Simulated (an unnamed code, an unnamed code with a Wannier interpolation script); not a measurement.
# From a coarse GW mesh to bands everywhere: AlHO2 (Pmn2_1), part 2 of 2

G0W0 gives levels on a mesh alone; what do the bands of AlHO2 (Pmn2_1) look like between the points?

unnamed code; LDA, Wannier functions and G0W0, plane waves, PAW. Known limits of the many-body steps: not at the basis limit; coarse k mesh.

So far. Step 2 (LDA bands): The gap is direct, at Γ. Step 3 (Wannier functions (Al:3s Al:3p H:1s O:2p) on 12×8×8): Near the gap the model misses directly solved bands by 1.5 meV r.m.s. and by 21 meV at most in the window tested. This tests the starting bands, not the corrections carried with them.

## Step 4: G0W0 at every point of the mesh: 6×4×4 mesh, 212 empty bands, screening to 140 eV

G0W0 replaces the xc potential by the self-energy, built once from these orbitals. Only a window of levels is corrected, while the sums run over the empty bands that the input names.

This step: G0W0 on LDA, plane waves, PAW.

Input file input.yaml:

```yaml
crystal:
  lattice:
    - [2.83203, 0.0, 0.0]
    - [0.0, 4.22417, 0.0]
    - [0.0, 0.0, 4.71247]
  atoms:
    - { symbol: Al, position: [0.0, 0.7251, 0.0] }
    - { symbol: Al, position: [0.5, 0.2749, 0.5] }
    - { symbol: H, position: [0.0, 0.8002, 0.4834] }
    - { symbol: H, position: [0.5, 0.1998, 0.9834] }
    - { symbol: O, position: [0.0, 0.5013, 0.656] }
    - { symbol: O, position: [0.5, 0.4987, 0.156] }
    - { symbol: O, position: [0.0, 0.0008, 0.353] }
    - { symbol: O, position: [0.5, 0.9992, 0.853] }
kpoints:
  mp_grid: { grid: [6, 4, 4] }
hamiltonian:
  xc: lda
scf:
  occupations: { method: fixed }
gw:
  n_empty_bands: 212
  ecut_chi: 140.0
  qp_bands: [v12, c4]
  screening: { model: contour_deformation }
```

On the command line:

```sh
$ dft run input.yaml --threads 4 --pin off --max-ram 18432MiB --backend cpu --events-out ev --progress --plain --runs-dir out
```

Numbers of over 12 decimals in the logs are rounded to 6 here.

The log of the run:

```text
[...]
Crystal: 8 atoms, lattice volume = 56.375 Å³
Basis set: ecut = 420 eV, 1113 PW (Γ)
Bands: 24, of which v1, the nominal top of the filled ones, is band 16 counted from 1 (15 counted from 0)
Symmetry: 4 space group operations
[...]
k-points: 36 of 96 (time reversal used)
[...]
SCF iter   1: F=—  HF=-3287.407916 eV  |F-HF|=—  |Δ(HF+E_count)|=         —  Δρ=1.49e-2  dr2=1.08e-1  ethr=1.77e-3  ⟨swp⟩=4.9  Hψ=3648  notcnv=0  defer=204
[...]
SCF iter   7: F=-3287.373830 eV  HF=-3287.373830 eV  |F-HF|=6.25e-10  |Δ(HF+E_count)|=   1.30e-8  Δρ=3.00e-6  dr2=1.95e-9  ethr=3.13e-10  ⟨swp⟩=7.5  Hψ=3653  notcnv=0
SCF 1 converged in 7 iterations: F = -3287.373830 eV  dr2 = 1.95e-9
[...]
G₀W₀ screening: q 1/36
[... further progress lines ...]
SCF converged after 7 iterations
Free energy (F): -3287.373830 eV
[...]
Internal energy: -3287.373830 eV  (E = F + TS)
E sigma→0 (E₀):  -3287.373830 eV
Fermi energy:    6.451663 eV
[...]
--- Band table (eV; the first three rows and the last of 36) ---
  k-point 0: bands = [... 12 lower, 5.4135, 5.8752, 6.2388, 6.4517, 12.4173, 15.3862, 15.5326, 16.9965, ... 4 higher]
  k-point 1: bands = [... 12 lower, 5.5053, 5.6676, 5.8683, 6.0467, 13.3383, 15.7092, 16.3698, 16.7732, ... 4 higher]
  k-point 2: bands = [... 12 lower, 5.5216, 5.5216, 5.7137, 5.7137, 15.0144, 15.0144, 17.2107, 17.2107, ... 4 higher]
  k-point 35: bands = [... 12 lower, 4.4621, 4.4621, 5.6902, 5.6902, 15.8526, 15.8526, 16.3614, 16.3614, ... 4 higher]
--- G₀W₀: contour deformation, 6 samples at zero and on the imaginary axis and 3 off it, 96 q-points, 212 empty bands' worth ---
  eigenvalues of the whole cell's RPA ε∞ on this k-mesh (on a slab, of 1 + 4πα/V) = 2.9846, 3.1000, 3.2371; static W/v taken at q = 0 is 0.321802
    ik  band        ε_KS         Σx   Σc(E_QP)       V_xc       Z   E_QP_lin       E_QP  E_QP is
     0     5     -1.3822   -24.0205     5.3313   -16.8927  0.7685    -3.2311    -3.1787  root
     0     6      0.3826   -24.3643     5.0646   -17.5444  0.7816    -1.4100    -1.3727  root
     0     7      1.3610   -25.2250     4.6739   -18.8436  0.7960    -0.3742    -0.3464  root
     0     8      1.8415   -24.2182     4.7435   -17.8215  0.7898     0.1589     0.1883  root
     0     9      3.5162   -24.9584     4.4326   -19.0321  0.7994     2.0036     2.0226  root
     0    10      3.8133   -25.7557     4.5745   -19.6619  0.7994     2.2752     2.2940  root
     0    11      4.6270   -26.3615     4.4128   -20.5542  0.8033     3.2183     3.2325  root
     0    12      5.2944   -26.6298     4.4029   -20.8847  0.8037     3.9393     3.9521  root
     0    13      5.4135   -26.6021     4.3714   -20.8999  0.8038     4.0702     4.0828  root
     0    14      5.8752   -26.8696     4.2522   -21.3649  0.8056     4.6122     4.6228  root
     0    15      6.2388   -26.9548     4.0727   -21.7176  0.8075     5.0655     5.0742  root
     0    16      6.4517   -26.8549     4.1688   -21.5209  0.8054     5.2775     5.2865  root
     0    17     12.4173   -11.3051    -3.9852   -16.8258  0.8492    13.9635    13.9529  root
     0    18     15.3862    -5.9354    -4.3981   -11.8910  0.8624    16.9562    16.9438  root
[...]
35    16      5.6902   -26.0319     4.2778   -20.4701  0.8026     4.3942     4.4062  root
    35    17     15.8526    -9.6358    -4.5297   -16.0866  0.8473    17.7943    17.7736  root
    35    18     15.8526    -9.6358    -4.5297   -16.0866  0.8473    17.7943    17.7736  root
    35    19     16.3614    -7.6082    -4.4667   -13.6908  0.8515    17.9916    17.9773  root
    35    20     16.3614    -7.6082    -4.4667   -13.6908  0.8515    17.9916    17.9773  root
```

Elapsed: 8.7 min, on 4 threads of Arm Neoverse V1, shared host; peak memory 0.93 GiB; 34 min of CPU time.

Numbers from this step:

| Quantity | Value |
| --- | --- |
| bands summed | 228 |
| RPA ε∞ on this mesh (eigenvalues) | 2.985, 3.100, 3.237 |
| plane waves in the screening matrix | 213 |
| q-points in the mesh | 96 |
| G0W0 gap on the mesh | 8.666 eV |
| k of the valence top | 0, 0, 0 |
| k of the conduction bottom | 0, 0, 0 |
| starting gap on the mesh | 5.966 eV |
| Z at the valence top | 0.8054 |
| Z at the conduction bottom | 0.8492 |
| least direct G0W0 gap on the computed points | 8.666 eV |

The gap on the mesh goes from 5.97 eV to 8.67 eV, a correction of +2.70 eV. Between the two edge states, bare exchange in place of the xc potential would open the gap by 10.85 eV, and correlation takes back 8.15 eV.

## Step 5: Interpolating the corrections

A script adds the corrections, carried to the Wannier functions and back, to the LDA levels, along the path and on a 18×13×13 mesh.

```
G0W0 gap over the zone     : 8.666 eV
valence top at             : Γ
conduction bottom at       : Γ
starting gap over the zone : 5.966 eV
least direct G0W0 gap      : 8.666 eV
G0W0 gap on the mesh       : 8.666 eV
valence width, start       : 7.834 eV
valence width, G0W0        : 8.465 eV
gap by a rigid shift       : 8.666 eV
```

Levels solved directly plus the interpolated quasiparticle correction. Limits: finite bands, cutoff and mesh; coarse k mesh. The quasiparticle bands at the labelled points (eV, zero at the valence-band top of each set):

```csv
point,band 13,band 14,band 15,band 16,band 17
Γ,-1.20,-0.66,-0.21,0.00,8.67
halfway,-2.62,-2.04,-0.55,-0.54,11.00
X,-2.58,-2.58,-1.34,-1.34,13.58
halfway,-2.58,-2.58,-0.83,-0.83,13.61
S,-1.89,-1.89,-0.70,-0.70,13.61
halfway,-1.66,-1.55,-1.32,-0.22,12.67
Y,-1.61,-1.13,-0.86,-0.10,11.17
halfway,-1.47,-1.25,-0.74,-0.08,9.80
Γ,-1.20,-0.66,-0.21,0.00,8.67
halfway,-1.10,-0.87,-0.68,-0.44,9.69
Z,-1.04,-1.04,-0.86,-0.86,11.55
halfway,-1.71,-1.71,-0.88,-0.88,12.68
U,-1.88,-1.88,-0.77,-0.77,12.64
halfway,-1.69,-1.69,-0.79,-0.79,11.82
R,-2.23,-2.23,-0.88,-0.88,12.49
halfway,-2.12,-2.12,-0.91,-0.91,13.10
T,-1.50,-1.50,-1.20,-1.20,12.27
halfway,-1.08,-1.08,-0.89,-0.89,11.60
Z,-1.04,-1.04,-0.86,-0.86,11.55
jump to X,-2.58,-2.58,-1.34,-1.34,13.58
halfway,-2.02,-2.02,-1.15,-1.15,13.28
U,-1.88,-1.88,-0.77,-0.77,12.64
jump to Y,-1.61,-1.13,-0.86,-0.10,11.17
halfway,-1.56,-1.32,-1.05,-0.54,11.64
T,-1.50,-1.50,-1.20,-1.20,12.27
jump to S,-1.89,-1.89,-0.70,-0.70,13.61
```

The same for LDA:

```csv
point,band 13,band 14,band 15,band 16,band 17
Γ,-1.04,-0.58,-0.21,0.00,5.97
X,-2.29,-2.29,-1.19,-1.19,10.57
S,-1.68,-1.68,-0.61,-0.61,10.60
Y,-1.43,-0.98,-0.74,-0.07,8.21
Γ,-1.04,-0.58,-0.21,0.00,5.97
Z,-0.93,-0.93,-0.74,-0.74,8.56
U,-1.68,-1.68,-0.66,-0.66,9.74
R,-1.99,-1.99,-0.76,-0.76,9.40
T,-1.31,-1.31,-1.06,-1.06,9.35
Z,-0.93,-0.93,-0.74,-0.74,8.56
X,-2.29,-2.29,-1.19,-1.19,10.57
U,-1.68,-1.68,-0.66,-0.66,9.74
Y,-1.43,-0.98,-0.74,-0.07,8.21
T,-1.31,-1.31,-1.06,-1.06,9.35
```

Corrections by starting level (eV, on the run's own energy scale, so only their differences matter):

```csv
start,correction
-7.83,−1.80
-6.46,−1.77
-5.91,−1.72
-4.88,−1.65
-4.03,−1.60
-3.21,−1.54
-2.66,−1.53
-2.14,−1.44
-1.66,−1.40
-1.30,−1.36
-0.79,−1.26
-0.51,−1.25
-0.33,−1.23
5.97,+1.54
8.96,+1.68
9.86,+1.82
10.54,+1.75
11.33,+2.00
```

## Step 6: Outcome

```yaml
lda_gap: 5.97 eV
g0w0_gap_over_the_zone: 8.67 eV, direct
least_direct_g0w0_gap_in_the_model: 8.67 eV
gw_settings: 6×4×4 mesh, 212 empty bands, screening to 140 eV
known_limits: not at the basis limit; coarse k mesh
```

**Reading.** The Wannier model follows the LDA bands to 1 meV r.m.s. near the gap. The G0W0 gap over the zone is 8.67 eV, direct, from Γ to Γ; on the mesh alone it is 8.67 eV, nearly the same. The valence width in the model goes from 7.83 eV to 8.47 eV. Bands and cutoff are finite, so the gap is not at the basis limit. The miss can reach some tenths of an eV and take either sign; the mesh is an error of its own. Above the frozen window of the model the interpolated levels need not meet the computed ones, even at points of the mesh. The 6×4×4 mesh is coarse for this cell (its supercell is 17 Å along the shortest edge). The RPA ε∞ on it, from the LDA start, is 2.98, 3.10 and 3.24; such meshes misread the long-range screening, most where the gap is narrow.

[Paths, hosts, dates, memory and timing lines, banners, echoed tables and standing remarks are left out of the program output.]

[Logs are printed without paths, hosts, clocks, repeated set-up lines and the standing remarks that a program may print on its own settings, such as how far it seeks lower states.]

[Runs of the session that timed out or met a known fault of the program may be left out.]

[Hosts, paths, dates, database ids (printed as entryN), source tags and the programs' standing remarks are cut or masked in the printed files.]
